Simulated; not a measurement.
# EuAsPt: easy axis and its convergence, part 2 of 2

Spin–orbit coupling ties the moments of EuAsPt to the lattice. Along which direction, and how strongly?

Plane-wave spin-polarised DFT; first run at LDA with U = 6 eV on Eu f; each input names its own settings.

So far: Starting point; Self-consistent state; Anisotropy on a 12×12×12 mesh.

### Step 3. Anisotropy on a 12×12×12 mesh (continued)

Level of this step: LDA with U = 6 eV on Eu f; plane-wave spin-polarised DFT, collinear, default PAW files, magnetocrystalline anisotropy from one run's states.

Force theorem, second variation; meV a cell from the first direction. Anisotropy, by row:

| x | y | z | energy (meV) | energy tetrahedra (meV) | beyond first order (meV) | spread (meV) | spread tetrahedra (meV) | on atom Eu1 (meV) | on atom Eu2 (meV) | on atom As3 (meV) | on atom As4 (meV) | on atom Pt5 (meV) |
| --- | --- | --- | --- | --- | --- | --- | --- | --- | --- | --- | --- | --- |
| 0 | 0 | 1 | 0 | 0 | 0.2959 | 0 | 0 | 0 | 0 | 0 | 0 | 0 |
| -0.7071 | 0.7071 | 0 | 0.4644 | 0.5343 | 0.257 | 0.755 | 1.579 | 0.04271 | 0.04271 | 0.002534 | 0.002534 | 0.1754 |
| -1 | 0 | 0 | 0.4792 | 0.5476 | 0.2548 | 0.744 | 1.562 | 0.01655 | 0.09378 | -0.03379 | 0.03633 | 0.284 |
| -0.5 | 0.5 | 0.7071 | 0.2213 | 0.2567 | 0.242 | 0.5343 | 1.093 | 0.01374 | 0.01374 | 0.00153 | 0.00153 | 0.08797 |

Energies count from the first direction. The columns «spread» are the scatter between sub-meshes. A cell here is the cell of the run, with 6 atoms. «Beyond first order» is the run's estimate of what its approximation leaves out. The last columns give the parts found on single atoms (the first five of 6), which need not add up to the whole.

The directions spread over 0.479 meV a cell, the easiest of those tried, (0.00, 0.00, 1.00), lying 0° from the conventional c axis. The largest of the run's measures of uncertainty (scatter between sub-meshes where computed, gap between the sums, terms beyond first order) is 1.58 meV.

### Step 4. Anisotropy on a 8×8×8 mesh

Differences of this size are sensitive to the sampling, so the pass is repeated on another mesh.

Input file input.yaml:

```yaml
crystal:
  lattice:
    - [-2.1158131556, 2.1158131556, 7.4732050028]
    - [2.1158131556, -2.1158131556, 7.4732050028]
    - [2.1158131556, 2.1158131556, -7.4732050028]
  atoms:
    - { symbol: Eu, position: [0.74953758, 0.74953758, 0.0], spin: 6.9 }
    - { symbol: Eu, position: [0.49953758, 0.99953758, 0.5], spin: 6.9 }
    - { symbol: As, position: [0.33150603, 0.33150603, 0.0] }
    - { symbol: As, position: [0.08150603, 0.58150603, 0.5] }
    - { symbol: Pt, position: [0.91603045, 0.41603045, 0.5] }
    - { symbol: Pt, position: [0.16603045, 0.16603045, 0.0] }
magnetization:
  spin_polarized: true
kpoints:
  mp_grid: { grid: [12, 12, 12] }
hamiltonian:
  xc: lda
  hubbard: { sites: [{ species: Eu, l: f, u_eff: 6.0 }] }
scf:
  occupations: { method: fermi_dirac, width: 0.1 }
  lower_state_search: "off"
output:
  eigenstates:
    nscf_kmesh: { grid: [8, 8, 8] }
    top_band: c150
    magnetocrystalline_anisotropy: {}
checkpoint:
  read: ground.run
```

Started as:

```bash
$ dft run input.yaml --threads 4 --pin off --max-ram 8192MiB --backend cpu --events-out ev --progress --plain --runs-dir out
```

Numbers of over 12 decimals in the logs are rounded to 6 here.

Output:

```text
[...]
Crystal: 6 atoms, lattice volume = 133.820 Å³
Basis set: ecut = 420 eV, 2585 PW (Γ), FFT grids on a1+a3, a2+a3, a3
Bands: 69, of which v1, the nominal top of the filled ones, is band 50 counted from 1 (49 counted from 0)
Symmetry: 8 space group operations
[...]
k-points: 163 of 1728 (time reversal used)
[...]
SCF iter   3: F=-51174.441257 eV  HF=-51174.441257 eV  |F-HF|=1.62e-9  |Δ(HF+E_count)|=   1.11e-9  Δρ=8.49e-7 (↑8.49e-7 ↓7.03e-7)  dr2=4.54e-9  dr2_m=1.77e-10  M=13.978 μB ∫|m|=14.229 μB  ethr=1.14e-11  ⟨swp⟩=1.3  Hψ=50750  notcnv=0
SCF 1 converged in 3 iterations: F = -51174.441257 eV  dr2 = 4.54e-9
[...]
Magnetocrystalline anisotropy: 0 of 59 k-points coupled
Magnetocrystalline anisotropy: 27 of 59 k-points coupled
Magnetocrystalline anisotropy: 54 of 59 k-points coupled
Magnetocrystalline anisotropy: 59 of 59 k-points coupled
[...]
SCF converged after 3 iterations
Magnetization: 13.9778 μB (56.9889 up, 43.0111 down)
Absolute magnetization: 14.2264 μB (∫|ρ↑−ρ↓|, with the PAW one-centre terms)
[...]
Per-site moments (μB) at R_I (Å): [(6.886561, 1.333740), (6.886561, 1.333740), (-0.024255, 1.016516), (-0.024255, 1.016516), (-0.031014, 1.016516), (-0.031014, 1.016516)]
Free energy (F): -51174.441257 eV
[...]
Internal energy: -51174.357814 eV  (E = F + TS)
E sigma→0 (E₀):  -51174.399536 eV
Entropy (-TS):   -0.083443 eV (-13.907 meV/atom)
Fermi energy:    13.829704 eV
[...]
--- Band table (eV; the first three rows and the last of 326) ---
  k-point 0 ↑: bands = [... 46 lower, 12.3010, 12.3099, 12.3503, 12.3700, 12.4215, 12.4215, 12.5047, 13.3132, ... 15 higher]
  k-point 1 ↑: bands = [... 46 lower, 12.2945, 12.3077, 12.3380, 12.3670, 12.4143, 12.4270, 12.4882, 13.0819, ... 15 higher]
  k-point 2 ↑: bands = [... 46 lower, 12.2781, 12.3105, 12.3210, 12.3613, 12.3713, 12.4262, 12.4401, 12.7710, ... 15 higher]
  k-point 162 ↓: bands = [... 46 lower, 17.0359, 17.0359, 18.5523, 18.5523, 19.2359, 19.2359, 19.4758, 19.4758, ... 15 higher]
Occupation matrices written to <dir>
```

Elapsed: 4.1 min, on 4 threads of Arm Neoverse V2, shared host; peak memory 2.8 GiB; 16 min of CPU time.

Read from the output:

```yaml
free_energy: -51174.4413 eV
magnetization: 13.98 μB
symmetry_operations: 8
final_state: ferromagnetic
electrons_in_the_hubbard_shells: 6.966, 6.966 electrons
kernel_scale: 1.004
goldstone_residual: 0.007002
uniaxial_constants_k1_k2: 0.3833, 0.04862 meV
k1_k2_by_tetrahedra: 0.4638, 0.04284 meV
```

Force theorem, second variation; meV a cell from the first direction. Anisotropy, by row:

| x | y | z | energy (meV) | energy tetrahedra (meV) | beyond first order (meV) | spread (meV) | spread tetrahedra (meV) | on atom Eu1 (meV) | on atom Eu2 (meV) | on atom As3 (meV) | on atom As4 (meV) | on atom Pt5 (meV) |
| --- | --- | --- | --- | --- | --- | --- | --- | --- | --- | --- | --- | --- |
| 0 | 0 | 1 | 0 | 0 | 0.2955 | 0 | 0 | 0 | 0 | 0 | 0 | 0 |
| -0.7071 | 0.7071 | 0 | 0.424 | 0.5024 | 0.2572 | 1.887 | 3.367 | 0.03643 | 0.03643 | 0.001935 | 0.001935 | 0.1687 |
| -1 | 0 | 0 | 0.4398 | 0.511 | 0.2549 | 1.91 | 3.197 | 0.006342 | 0.0926 | -0.03493 | 0.03607 | 0.2688 |
| -0.5 | 0.5 | 0.7071 | 0.2018 | 0.2416 | 0.2414 | 1.32 | 2.353 | 0.01099 | 0.01099 | 0.001286 | 0.001286 | 0.08454 |

The directions spread over 0.440 meV a cell, the easiest of those tried, (0.00, 0.00, 1.00), lying 0° from the conventional c axis. The largest of the run's measures of uncertainty (scatter between sub-meshes where computed, gap between the sums, terms beyond first order) is 3.37 meV.

### Step 5. Convergence

| mesh | range of energies (meV a cell) | easiest, from c (°) | time |
| --- | --- | --- | --- |
| 8×8×8 | 0.440 | 0 | 4.1 min |
| 12×12×12 | 0.479 | 0 | 9 min |

### Step 6. What came out

* spread of the directions' energies: 0.479 meV a cell
* largest measure of uncertainty: 1.58 meV

What this shows: The easy direction is not determined: the directions spread over 0.479 meV a cell, while its error estimate, its scatter between sub-meshes or the gap between its two sums reaches 1.58 meV. Between the last two meshes the direction of the smeared sum stays and the size goes from 0.440 to 0.479 meV.

To bear in mind: The dipole–dipole energy is not included. The cell is a computed entry of a database, at its computed volume; whether it is the phase that this substance takes at low temperature was not checked, so the results belong to this structure alone. The program's own search for lower states was off in the run that this rests on. The 4f shell is half filled, so it carries no orbital moment to first order.

[Logs and program files are shortened in this print: banners, set-up blocks, solver, clock and traceback lines can be left out without a mark of their own.]

[Logs are printed without paths, hosts, clocks, repeated set-up lines and the standing remarks that a program may print on its own settings, such as how far it seeks lower states.]

[Hosts, paths, dates, database ids (printed as entryN), source tags and the programs' standing remarks are cut or masked in the printed files.]

[Where a cell is said to come from a database of computed structures, the database is the Materials Project.]
